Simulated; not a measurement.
# The substitutional impurity Be_Zn in ZnO (P6_3mc) at charge 0, part 2 of 2

Aim: the structure, spin and electronic states of Be_Zn in ZnO (P6_3mc) with charge 0. The model is a cell of 72 host atoms with 1 Zn taken out and 1 Be put in.

Plane-wave PAW DFT, PBE; relaxation and single points of a defect supercell.

So far: The starting structure; Relaxation, PBE.

## (3) Single point on the relaxed structure

Level of this step: plane-wave PAW DFT, PBE; single point of a neutral defect supercell on the structure relaxed with PBE; PAW set soft_1.

Defect states can disperse in a cell of this size, so the energy is taken again at a 2×2×2 shifted mesh, on the relaxed structure. This run also reports how far each state near the gap is spread.

The sampling is now a 2×2×2 shifted mesh.

Contents of q0.point/input.yaml:

```yaml
crystal:
  checkpoint: "../q0.relax_smeared.run"
  host: checkpoint
basis:
  ecutwfc: 420
  xc_grid: 2
hamiltonian:
  xc: pbe
  pseudopotentials: { kind: paw, paw: { folder: soft_1 } }
kpoints:
  mp_grid: { grid: [2, 2, 2], shift: [0.5, 0.5, 0.5] }
scf:
  occupations: { method: fermi_dirac, width: 0.01 }
  max_iter: 80
output:
  forces: true
  eigenvalues: true
  charged_corrections:
    epsilon: [5.21, 5.21, 5.27]
    static_epsilon: [10.46, 10.46, 11.47]
    defect_position: [0.444444, 0.555556, 0.000729]
  eigenstates: { localisation: true }
  populations: true
  band_densities: [{ bands: [v1, v1] }, { bands: [c1, c1] }]
  write_density: true
  write_potential: true
  volumetric_format: npy
checkpoint:
  read: "../q0.relax_smeared.run"
  write: "../q0.point.run"
  compress: false
  write_wavefunctions: false
  write_every: 100000
```

The run is started by

```
dft run input.yaml --threads 4 --pin off --max-ram 7536MiB --backend cpu --events-out ev --progress --plain --runs-dir out
```

Numbers of over 12 decimals in the logs are rounded to 6 here.

The log of the run:

```text
[...]
Warning: at least one further symmetry operation maps every atom of the structure, as the run holds it, onto an atom to within 3.50e-5 (fractional), and is not used: no operation is sought that the atoms, as the run holds them, miss by more than 2.00e-5, [...]
crystal.checkpoint: the structure is that of <dir>, a `relax` run, at its step 7: its result, under pbe at a charge of 0 e; 72 atoms read, 0 with a starting moment; crystal.structure_sha256 for this input is
[...]
Crystal: 72 atoms, lattice volume = 887.815 Å³
Basis set: ecut = 420 eV, 17399 PW (Γ), exchange–correlation on 144×144×144 points (8 copies of the dense FFT grid, shifted against one another)
Bands: 391, of which v1, the nominal top of the filled ones, is band 319 counted from 1 (318 counted from 0)
Symmetry: 1 space group operations
[...]
k-points: 4 of 8 (time reversal used)
[...]
SCF iter   9: F=-136702.336125 eV  HF=-136702.336125 eV  |F-HF|=3.20e-9  |Δ(HF+E_count)|=   1.37e-7  Δρ=1.89e-6  dr2=2.77e-8  ethr=1.57e-11  ⟨swp⟩=8.0  Hψ=9460  notcnv=0
SCF 1 converged in 9 iterations: F = -136702.336125 eV  dr2 = 2.77e-8
[...]
SCF converged after 9 iterations
Free energy (F): -136702.336125 eV
[...]
Internal energy: -136702.336125 eV  (E = F + TS)
E sigma→0 (E₀):  -136702.336125 eV
Fermi energy:    7.241254 eV
[...]
--- Forces (eV/Å), atoms counted from 1 ---
  atom   1  Zn    -0.00029262     0.00110309    -0.02311258
  atom   2  Zn    -0.00198456     0.00248537    -0.01344058
  [... 6 atoms left out ...]
  atom   9  Zn     0.00631057     0.00401990    -0.02239023
  [... 3 atoms left out ...]
  atom  13  Zn    -0.00364448    -0.00201941    -0.01359930
  [... 2 atoms left out ...]
  atom  16  O     -0.00957614    -0.00599298    -0.03572628
  [... 16 atoms left out ...]
  atom  33  Zn    -0.00753503     0.00427753    -0.02333533
  atom  34  Be    -0.00131033    -0.00075700     0.01626206
  atom  35  O      0.00091200     0.00019566     0.08588936
  [... 4 atoms left out ...]
  atom  40  O      0.00905895    -0.00360061    -0.03546004
  atom  41  Zn    -0.00045695    -0.00840877    -0.02313000
  [... 3 atoms left out ...]
  atom  45  Zn    -0.00037126     0.00496279    -0.01316850
  [... 2 atoms left out ...]
  atom  48  O      0.00148411     0.00899432    -0.03561610
  [... 24 atoms left out ...]
  max |Σ_I F_I| component: 1.40e-4 eV/Å
--- Band table (eV) ---
[...]
[... further k-points left out ...]
--- Löwdin populations: 72 sites ---
  site symbol       q [e]
     0     Zn     10.5631
     1     Zn     10.5725
  [... 6 atoms left out ...]
     8     Zn     10.5662
  [... 3 atoms left out ...]
    12     Zn     10.5704
  [... 2 atoms left out ...]
    15      O      7.2620
  [... 16 atoms left out ...]
    32     Zn     10.5662
    33     Be      0.4558
    34      O      7.2714
  [... 4 atoms left out ...]
    39      O      7.2621
    40     Zn     10.5662
  [... 3 atoms left out ...]
    44     Zn     10.5704
  [... 2 atoms left out ...]
    47      O      7.2621
  [... 24 atoms left out ...]
  spilling = 0.009534 (of n_electrons = 638.000000)
--- Band densities, each state counted as filled ---
  window                                       electrons  max residual (eV)  cut levels
  bands: [v1, v1]                               2.000000             1.1e-9           0
  bands: [c1, c1]                               2.000000             1.3e-4           0
```

It took 1.9 min on 4 threads of Arm Neoverse V2, shared host; peak memory 5.6 GiB.

In the SCF lines HF is the Harris–Foulkes energy and dr2 the Hartree energy of the density residual, in eV; the loop may stop once dr2 is under the threshold and the program's other checks hold. Hψ counts applications of the Hamiltonian.

Under PBE at a 2×2×2 shifted mesh the largest force component on this structure is 0.09 eV/Å.

From eigenstates.tsv, first k-point; energies on the run's zero. The participation number counts the atoms that a state is spread over, of 72; bands count from 0.

```csv
spin,band,energy (eV),occupation,participation,largest share on,share
both,313,6.060,2.00,54.5,O67,0.04
both,314,6.081,2.00,53.6,O28,0.04
both,315,6.101,2.00,55.3,O27,0.03
both,316,6.133,2.00,51.5,O36,0.05
both,317,6.233,2.00,58.2,O67,0.03
both,318,6.300,2.00,57.6,O51,0.03
both,319,8.641,0.00,70.3,O56,0.02
both,320,9.424,0.00,59.6,O32,0.03
both,321,9.490,0.00,59.1,O36,0.02
both,322,9.739,0.00,68.6,O52,0.02
both,323,10.296,0.00,57.4,O20,0.03
```

Under PBE at the first k-point of a 2×2×2 shifted mesh, the highest filled state is spread over 58 of 72 atoms, and the lowest empty one, 2.34 eV above it, is spread over 70 of 72 atoms.

Löwdin populations of the atoms near the centre, and their excess over far atoms of the same element, which can also hold differences between inequivalent host sites (the log counts sites from 0):

```csv
atom,distance from the centre (Å),electrons,excess
Be34,0.01,0.456,-
O35,1.72,7.271,0.004
O48,1.73,7.262,-0.005
O16,1.73,7.262,-0.005
O40,1.73,7.262,-0.005
Zn41,3.16,10.566,0.002
Zn9,3.16,10.566,0.002
Zn33,3.16,10.566,0.002
```

Smooth density of the highest filled band in the ac plane at fractional y = 0.556, through the centre, with atoms of Zn and O and Be within 0.45 Å of it.

Ten steps, logarithmic in the rise over the least value, from '_' (0.000 Å⁻³) to '@' (0.057 Å⁻³), each cell a mean:
```
....++##++....------..______..::----::..--****::..::----
..__________..------..________::----::__________..::----
..____________......____________......____________..::..
________________________________________________________
______________....______________....________________..__
........--::............__::::......__..::....::........
::++**####++::____..==****##++::____..--**####**--..____
::++%%%%%%++::____::++##%%%%**--____..==##%%%%##==..____
..--==----::..____..--======--..______::--------::______
________________________________________________________
__::--==--..________..::----::________..::====--..______
..==%%@@%%--........::##@@%%==........::**@@@@**::......
::::**%%**::::----::::++%%##--..----::..==####==..--==--
::________..--====--..________::--==--..________..--====
..__________::::::::..________..::::::..________..::::::
________________________________________________________
____________________________________________________....
........::::......______________........::....::....::..
::++######++::______::--..----..____..--**####**==..____
--**@@@@%%++::____..==##%%%%**--____..==##@@@@##==..____
::====--==--..____..==######++::____..::====--==::..____
__..______________..::::..::::..________..______________
__..::::::..____________________________..::::..________
__::**%%##--__......__________..........++%%%%==........
```
Columns run along a (9.8 Å), rows up along c (10.6 Å). Atoms in or near the plane, at fractional coordinates: Zn at (0.12, 0.00), O at (0.11, 0.19), Zn at (0.11, 0.50), O at (0.11, 0.69), Be at (0.44, 0.00), O at (0.44, 0.16), Zn at (0.44, 0.50), O at (0.44, 0.69), Zn at (0.77, 0.00), O at (0.78, 0.19), Zn at (0.77, 0.50), O at (0.77, 0.69).

Smooth density of the lowest empty band in the ac plane at fractional y = 0.556, through the centre, with atoms of Zn and O and Be within 0.45 Å of it.

Ten steps, logarithmic in the rise over the least value, from '_' (0.05 × 1e-2 Å⁻³) to '@' (4.15 × 1e-2 Å⁻³), each cell a mean:
```
::----==--::....::::::......::::::::..::::====----......
..----------....::::..::::::::..::..__::--====--::......
::----====--::........::::::::....__..::--====--::......
----------------::::::::::::::::::----------------------
--::....::----====--::......::--======--::....::--======
::..--==--..--====--..::--::..::--==--::::====..::--====
..==##%%##--..----::::**%%##==..----::..**%%%%**..::----
..==%%@@%%==..::::..--##@@%%++..::::::..**@@@@**..::--::
....++**==....::::....==****::..::::::..--++++--..::--::
--::....::::------::::......::::------::::....::--------
----------==----------::::::----------==--::----==------
----==**==----::::::----++++----::::::----++++----::::::
..::--==--::::..__..::::==--::::..__..::::====::::..____
..::------::......__::--------..__..__..--------::....__
..::------::........::--==----::......::--------::......
::::::::::::::::::::------------::::::::::::::----------
--::......::----==----::::::----====--::......::----====
::..--==::..--====--..________--====--::..----....--====
..==##%%##::..----::__++##**::..----::..++%%%%++..::----
__++%%@@##--..::::..--##@@@@++..::::....**%%@@**::..::::
..::++**==....::::..::++####==....::..__--++**--__..::::
::::......::::::::....::----::..::::::::......::::::::::
----::::::----::::....::::::::::::::::----::::------::::
----==**==----....::::..__..::::....::----++++----::::::
```
Columns run along a (9.8 Å), rows up along c (10.6 Å). Atoms in or near the plane, at fractional coordinates: Zn at (0.12, 0.00), O at (0.11, 0.19), Zn at (0.11, 0.50), O at (0.11, 0.69), Be at (0.44, 0.00), O at (0.44, 0.16), Zn at (0.44, 0.50), O at (0.44, 0.69), Zn at (0.77, 0.00), O at (0.78, 0.19), Zn at (0.77, 0.50), O at (0.77, 0.69).

Valence density in the ac plane at fractional y = 0.556, through the centre, with atoms of Zn and O and Be within 0.45 Å of it. It is the smooth field of the valence electrons, not physical close to the nuclei.

Ten steps, logarithmic in the rise over the least value, from '0' (0 e/Å³) to '9' (29 e/Å³), each cell a mean:
```
1268631122100011221258741111
1123211121100011211112211111
0000000011000000110000000000
0000000000000000000000000000
0000000110000000010000000000
1123211111122211111123321111
1356531111246531111246642111
1356531001256631000246642000
0234310000134421000134421000
0112110000012210000012210000
0245410000135420000135531000
1389731001279841000259952000
1368621111268731111148841111
1123211111123211111112311111
0000000110000000010000000000
0000000000000000000000000000
0000000000000000000000000000
1123211111011101111122221111
1356521111134321111245642111
1366531001256631000246642000
0244310000256531000134431000
0122210000123310000012210000
0145420000011100000135521000
1379831111100001111269951000
```
Columns run along a (9.8 Å), rows up along c (10.6 Å). Atoms in or near the plane, at fractional coordinates: Zn at (0.12, 0.00), O at (0.11, 0.19), Zn at (0.11, 0.50), O at (0.11, 0.69), Be at (0.44, 0.00), O at (0.44, 0.16), Zn at (0.44, 0.50), O at (0.44, 0.69), Zn at (0.77, 0.00), O at (0.78, 0.19), Zn at (0.77, 0.50), O at (0.77, 0.69).

From the caveats of place-levels on the PBE run of this state at a 2×2×2 shifted mesh, each cut to its opening words:

- charge 0: its displacements don't fall off away from the defect: farther atoms stand 0.019 Å off the host's places

## (4) Summary of results

```json
{
  "charge": "0",
  "total moment": "none, the run has no spin polarisation",
  "energy gained in the first finished relaxation of this state as set up": "1.74 eV, from the randomly displaced start",
  "largest displacement from the ideal sites": "0.28 Å",
  "neighbours of Be34": "O 1.71, O 1.74, O 1.74, O 1.74, Zn 3.15, Zn 3.15, Zn 3.15, Zn 3.18, Zn 3.18, Zn 3.18 Å",
  "move of Be34 off its site": "0.02 Å",
  "highest filled state at the first k-point": "spread over 58 of 72 atoms",
  "lowest empty state at the first k-point": "2.34 eV above it, spread over 70 of 72 atoms"
}
```

**Reading.** At charge 0 the cell relaxes by 1.74 eV from its start (a figure that depends in part on that start) in its first finished relaxation; after the last one (PBE) atoms stand up to 0.28 Å from the ideal sites; at the first k-point the highest filled state is spread over 58 of 72 atoms and the lowest empty one lies 2.34 eV above it. place-levels (PBE) holds charge 0 at 0 μB (lowest) and 2 μB (1.97 eV over the lowest). The energy fell by 1.744 eV from the randomly displaced start; against the sites as typed, O35 ends farthest off, by 0.28 Å, once the mean shift is taken out. What this leaves open: PBE makes the gap too small and tends to spread out bound carriers.

[Logs are printed without paths, hosts, clocks, repeated set-up lines and the standing remarks that a program may print on its own settings, such as how far it seeks lower states.]

[Hosts, paths, dates, database ids (printed as entryN), source tags and the programs' standing remarks are cut or masked in the printed files.]

[A defect's name tells the site on which it was built; relaxed atoms can leave that site.]

[For some hosts the program warned that the k-mesh of the response run may be too coarse for force constants and the static dielectric constant; such warnings are not shown here.]
